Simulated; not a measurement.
# Charge state −2 of O_i (void) in C (Fd-3m), part 2 of 2

Aim: the structure, spin and electronic states of O_i (void) in C (Fd-3m) with charge −2. The model is a cell of 128 host atoms with 1 O put in.

Plane-wave PAW DFT, PBEsol; relaxation and single points of a defect supercell at fixed charge in a uniform background.

So far. Step 2 (Relaxing the atoms, PBEsol): Among the atoms that came to bonding distance: C30–O129 1.32 Å (from 1.78).

## 3. Single point

Level of this step: plane-wave PAW DFT, PBEsol; single point of a charged defect supercell on the structure relaxed with PBEsol; PAW set soft_1.

The relaxed structure is kept and the sampling changed to a 2×2×2 shifted mesh. This run also reports how far each state near the gap is spread.

The sampling is now a 2×2×2 shifted mesh.

qm2.point/input.yaml reads:

```yaml
crystal:
  checkpoint: "../qm2.relax.run"
  host: checkpoint
total_charge: -2
basis:
  ecutwfc: 420
  xc_grid: 2
hamiltonian:
  xc: pbesol
  pseudopotentials: { kind: paw, paw: { folder: soft_1 }, xc_functional: pbe }
kpoints:
  mp_grid: { grid: [2, 2, 2], shift: [0.5, 0.5, 0.5] }
scf:
  occupations: { method: fermi_dirac, width: 0.01 }
  max_iter: 100
output:
  forces: true
  eigenvalues: true
  charged_corrections:
    epsilon: 5.87
    static_epsilon: 5.87
    defect_position: [0.1875, 0.6875, 0.6875]
  eigenstates: { localisation: true }
  populations: true
  band_densities: [{ bands: [v1, v1] }, { bands: [c1, c1] }]
  write_density: true
  write_potential: true
  volumetric_format: npy
checkpoint:
  read: "../qm2.relax.run"
  write: "../qm2.point.run"
  compress: false
  write_wavefunctions: false
  write_every: 100000
```

Started as:

```console
> dft run input.yaml --threads 4 --pin off --max-ram 7536MiB --backend cpu --events-out ev --progress --plain --runs-dir out
```

Numbers of over 12 decimals in the logs are rounded to 6 here.

Log:

```text
[...]
crystal.checkpoint: the structure is that of <dir>, a `relax` run, at its step 18: its result, under pbesol at a charge of -2 e; 129 atoms read, 0 with a starting moment; crystal.structure_sha256 for this input is
[...]
Crystal: 129 atoms, lattice volume = 718.100 Å³
Basis set: ecut = 420 eV, 14163 PW (Γ), exchange–correlation on 144×144×144 points (8 copies of the dense FFT grid, shifted against one another)
Bands: 389, of which v1, the nominal top of the filled ones, is band 260 counted from 1 (259 counted from 0)
Symmetry: 1 space group operations
[...]
k-points: 4 of 8 (time reversal used)
[...]
iter 1 solved again at ethr=5.76e-6 eV; its pass at ethr=3.10e-3 eV (dr2=3.00e-2 eV) is discarded
[...]
SCF iter   6: F=-32088.637931 eV  HF=-32088.637931 eV  |F-HF|=1.58e-9  |Δ(HF+E_count)|=   5.25e-9  Δρ=7.36e-7  dr2=3.57e-9  ethr=1.92e-11  ⟨swp⟩=14.0  Hψ=10252  notcnv=0
SCF 1 converged in 6 iterations: F = -32088.637931 eV  dr2 = 3.57e-9
[...]
SCF converged after 6 iterations
Free energy (F): -32088.637931 eV
[...]
Internal energy: -32088.637931 eV  (E = F + TS)
E sigma→0 (E₀):  -32088.637931 eV
Entropy (-TS):   -0.000001 eV (-0.000 meV/atom)
Fermi energy:    17.693253 eV
[...]
--- Forces (eV/Å), atoms counted from 1 ---
  atom   1  C      0.01678499     0.02871472     0.06582398
  atom   2  C     -0.04192927    -0.04001388    -0.05493680
  [... 21 atoms left out ...]
  atom  24  C     -0.03861551    -0.01396593    -0.08054380
  [... 5 atoms left out ...]
  atom  30  C     -0.34524464     0.36133825    -0.04113873
  atom  31  C      0.13336154    -0.04219860     0.05124608
  atom  32  C     -0.03309543    -0.07270572    -0.02050793
  [... 22 atoms left out ...]
  atom  55  C      0.09809513     0.12631923     0.04141519
  atom  56  C     -0.02403923    -0.01679288    -0.01975044
  [... 4 atoms left out ...]
  atom  61  C      0.17404418     0.17945775    -0.07635836
  atom  62  C     -0.07412986    -0.06211042    -0.03957618
  atom  63  C      0.06357380     0.05320482     0.04629821
  [... 65 atoms left out ...]
  atom 129  O      0.48227620    -0.54070683    -0.27105559
  max |Σ_I F_I| component: 1.51e-5 eV/Å
--- Charged-cell corrections in eV (Makov–Payne, q = -2.000 e, ε = 5.870) ---
[...]
E_corr1          = +1.582420  (monopole, q²α_M/2εL)
[...]
--- Band table (eV) ---
[...]
[... further k-points left out ...]
--- Löwdin populations: 129 sites ---
  site symbol       q [e]
     0      C      3.9986
     1      C      3.9981
  [... 21 atoms left out ...]
    23      C      4.0025
  [... 5 atoms left out ...]
    29      C      3.8457
    30      C      3.9833
    31      C      4.0007
  [... 22 atoms left out ...]
    54      C      3.9769
    55      C      3.9971
  [... 4 atoms left out ...]
    60      C      4.1164
    61      C      3.9982
    62      C      3.9950
  [... 65 atoms left out ...]
   128      O      6.2648
  spilling = 0.003668 (of n_electrons = 520.000000)
--- Band densities, each state counted as filled ---
  window                                       electrons  max residual (eV)  cut levels
  bands: [v1, v1]                               2.000000             2.5e-9           0
  bands: [c1, c1]                               2.000000             2.9e-4           0
```

Elapsed: 2 min, on 4 threads of Arm Neoverse V1, shared host; peak memory 4.8 GiB; 7.6 min of CPU time.

Reading the cycles: dr2 is the Hartree energy of the density residual (eV), the measure of convergence; HF is the Harris–Foulkes estimate of the energy, which meets the free energy F at convergence.

Under PBEsol at a 2×2×2 shifted mesh the largest force component on this structure is 0.54 eV/Å, so it isn't at rest in these settings.

States next to the filling edge at the first k-point, on the run's own zero (eigenstates.tsv). The participation number counts the atoms that a state is spread over, of 129; bands count from 0.

```tsv
spin	band	energy (eV)	occupation	participation	largest share on	share
both	254	12.777	2.00	96.4	O129	0.06
both	255	13.232	2.00	71.9	O129	0.08
both	256	13.267	2.00	20.0	O129	0.21
both	257	13.371	2.00	34.2	O129	0.15
both	258	15.701	2.00	8.2	C61	0.27
both	259	17.254	2.00	11.4	C54	0.22
both	260	18.005	0.00	118.5	C127	0.01
both	261	18.087	0.00	118.8	C102	0.01
both	262	18.120	0.00	112.5	C103	0.01
both	263	18.184	0.00	115.3	C33	0.01
both	264	18.195	0.00	115.9	C107	0.01
```

Under PBEsol at the first k-point of a 2×2×2 shifted mesh, the highest filled state is spread over 11 of 129 atoms, and the lowest empty one, 0.75 eV above it, is spread over 119 of 129 atoms.

Valence electrons by atom (Löwdin), nearest atoms first, with the excess over far atoms of the same element, which can also hold differences between inequivalent host sites (the log counts sites from 0):

```tsv
atom	distance from the centre (Å)	electrons	excess
O129	1.27	6.265	-
C63	1.51	3.995	-0.004
C55	1.60	3.977	-0.022
C31	1.68	3.983	-0.015
C56	1.76	3.997	-0.002
C32	1.78	4.001	0.002
C24	1.78	4.002	0.004
C61	1.83	4.116	0.118
```

Smooth density of the highest filled band in the ac plane at fractional y = 0.688, through the centre, with atoms of O within 0.45 Å of it.

Ten steps, logarithmic in the rise over the least value, from '0' (0.00 Å⁻³) to '9' (0.17 Å⁻³), each cell a mean:
```
0000000000000000000000000000
0000000000000000000000000000
1100000000000000000000010001
1111110011100000000000011100
0111111012210000000000001222
2010000023210000000000000233
2100000012321000000000000123
1000000001222100000000001122
1002210010023320000000011222
2003442234213442000000011233
2101444577641343000000000012
0000123589974211000000100000
1110001379986421100000110001
1111000147887532100000000001
0111100014565532100000000000
0001110000122222100000000000
0000011001112211100000000000
0100001022223441000001000000
0000000023333443000000000000
0000000012222222000000000000
0000000001111100000000000000
0000000000100000000000000000
0000000000000000000000100000
1100000000000000000000110000
```
Columns run along a (10.1 Å), rows up along c (10.1 Å). Atoms in or near the plane, at fractional coordinates: O at (0.17, 0.56).

Smooth density of the lowest empty band in the ac plane at fractional y = 0.688, through the centre, with atoms of O within 0.45 Å of it.

Ten steps, logarithmic in the rise over the least value, from '_' (0.21 × 1e-3 Å⁻³) to '@' (8.70 × 1e-3 Å⁻³), each cell a mean:
```
%%%%%%%%%%####%%%%%%##****##%%%%%%######%%%%%%%%%%%%%%%%
%%######%%############******####################%%%%%%%%
##************########**********######%%####****####%%##
**++++++==--====++****########****##%%@@@@##******######
++==--..__..----==--++##%%%%%%##****##@@@@%%##******####
######++::--++******==++##%%%%%%######%%@@@@%%%%%%######
####%%##++==++**####******##%%%%%%######%%%%%%%%%%%%%%##
********++====++++************##################%%%%%%##
**++::::--::::--==++**####**++++##%%%%%%####******######
**==::--**++--..--++**##%%##**==**%%%%@@%%##********####
****++==++****==::::==**##%%##++==##%%@@@@%%##******####
**####**====++========--++####++==++##%%@@%%############
**++****++--::..--==++====++**++==++**######**##########
##++==--====----::----======------++**####**++++**##%%##
##**++--..--++==============::..==**######**====++**##%%
%%##++++----****++++****####++--==**%%%%%%##==--==**##%%
####**++==..==****++++**%%%%%%++--**##@@@@%%==--++**####
++**%%##**++==++****++**##%%##++--++**%%@@%%==**########
**++##%%%%##**++++++++********++==++**##%%##++**##%%%%%%
##++==########**++====++****++==++**######**====##%%%%%%
##++----++########******####**++**####%%##**==::++##%%%%
##++--::--++**##****####%%%%##****##%%@@@@##++--==++##%%
**====--::--++####****##%%@@%%##**##%%@@@@%%++==++++####
########******##%%%%****##%%%%%%######%%@@%%**########%%
```
Columns run along a (10.1 Å), rows up along c (10.1 Å). Atoms in or near the plane, at fractional coordinates: O at (0.17, 0.56).

Valence density in the ac plane at fractional y = 0.688, through the centre, with atoms of O within 0.45 Å of it. It is the smooth field of the valence electrons, not physical close to the nuclei.

Values in e/Å³, 13 rows by 16 columns, each cell a mean:
```
0.6 0.6 0.2 0.2 0.6 0.6 0.2 0.2 0.6 0.5 0.2 0.2 0.6 0.5 0.2 0.2
0.3 0.3 0.2 0.3 0.3 0.3 0.2 0.3 0.3 0.3 0.3 0.3 0.3 0.3 0.3 0.4
1.2 0.4 0.3 0.8 1.2 0.5 0.3 0.8 1.2 0.5 0.3 0.8 1.3 0.5 0.3 0.9
0.8 0.5 0.2 0.3 0.9 0.7 0.2 0.3 0.9 0.7 0.2 0.3 0.9 0.6 0.2 0.3
0.3 0.5 1.3 0.6 0.2 0.3 0.2 0.2 0.3 0.3 0.2 0.2 0.3 0.3 0.2 0.2
0.9 0.6 3.5 3.9 0.8 0.4 0.3 0.7 1.0 0.4 0.3 0.8 1.0 0.4 0.3 0.9
1.1 0.5 0.6 1.4 0.9 0.9 0.5 0.4 1.1 0.8 0.2 0.4 1.2 0.7 0.2 0.5
0.3 0.3 0.2 0.2 0.2 0.4 0.4 0.2 0.3 0.4 0.2 0.2 0.3 0.3 0.2 0.2
0.7 0.3 0.3 0.6 0.7 0.3 0.3 0.5 0.6 0.3 0.3 0.6 0.7 0.3 0.3 0.6
1.4 0.7 0.2 0.5 1.4 0.7 0.2 0.6 1.4 0.8 0.2 0.6 1.4 0.7 0.2 0.6
0.4 0.4 0.2 0.1 0.4 0.4 0.2 0.2 0.4 0.5 0.2 0.1 0.4 0.5 0.2 0.1
0.4 0.3 0.3 0.4 0.4 0.3 0.3 0.5 0.4 0.3 0.3 0.5 0.4 0.3 0.3 0.4
1.4 0.6 0.2 0.7 1.4 0.6 0.2 0.7 1.4 0.6 0.2 0.7 1.4 0.6 0.2 0.7
```
Columns run along a (10.1 Å), rows up along c (10.1 Å). Atoms in or near the plane, at fractional coordinates: O at (0.17, 0.56).

From the caveats of place-levels on the PBEsol run of this state at a 2×2×2 shifted mesh, each cut to its opening words:

- charge −2: it parts from the run at its places by a charge that spreads by about 2 Å along one vector (1.4 Å or more is wide), by its potential at epsilon 5.87, taken for [...]
- charge −2: the far atoms show a dipole or second moment of the defect's charge, for which the correction takes or leaves out 0.231 eV: further moments aren't read, and [...]

## 4. Results

| Item | Value |
| --- | --- |
| charge | −2 |
| total moment | none, the run has no spin polarisation |
| energy over the lowest state of this charge, uncorrected | 0.10 eV |
| energy gained in the first finished relaxation of this state as set up | 18.13 eV, from the start as set up |
| largest displacement from the places given at the start | 1.27 Å |
| neighbours of O129 | C 1.28, C 1.32, C 1.90, C 2.03, C 2.03, C 2.22, C 2.23, C 2.23, C 2.23, C 2.28, C 2.28 Å |
| highest filled state at the first k-point | spread over 11 of 129 atoms |
| lowest empty state at the first k-point | 0.75 eV above it, spread over 119 of 129 atoms |

**Reading.** At charge −2 the cell relaxes by 18.13 eV from its start (a figure that depends in part on that start) in its first finished relaxation; after the last one (PBEsol) atoms stand up to 1.27 Å from the places given at the start; at the first k-point the highest filled state is spread over 11 of 129 atoms and the lowest empty one lies 0.75 eV above it. place-levels (PBEsol) holds charge −2 at 2 μB (lowest) and 0 μB (0.60 eV over the lowest), and puts (−1/−2) at 4.08 eV (with band filling) above the valence top, with a gap of 4.02 eV. Another run of this charge, with another spin or start, lies 0.10 eV lower under PBEsol at a 2×2×2 shifted mesh, a margin that sampling or further relaxation can turn. The energy fell by 18.130 eV from the randomly displaced start; against the sites as typed, O129 ends farthest off, by 1.27 Å, once the mean shift is taken out. O129 ends 1.27 Å from where it was put, so the defect's name tells the start alone. Limits: PBEsol makes the gap too small and tends to spread out bound carriers; force components of up to 0.54 eV/Å remain in a run at the final settings.

[Logs are printed without paths, hosts, clocks, repeated set-up lines and the standing remarks that a program may print on its own settings, such as how far it seeks lower states.]

[Hosts, paths, dates, database ids (printed as entryN), source tags and the programs' standing remarks are cut or masked in the printed files.]

[A defect's name tells the site on which it was built; relaxed atoms can leave that site.]

[For some hosts the program warned that the k-mesh of the response run may be too coarse for force constants and the static dielectric constant; such warnings are not shown here.]
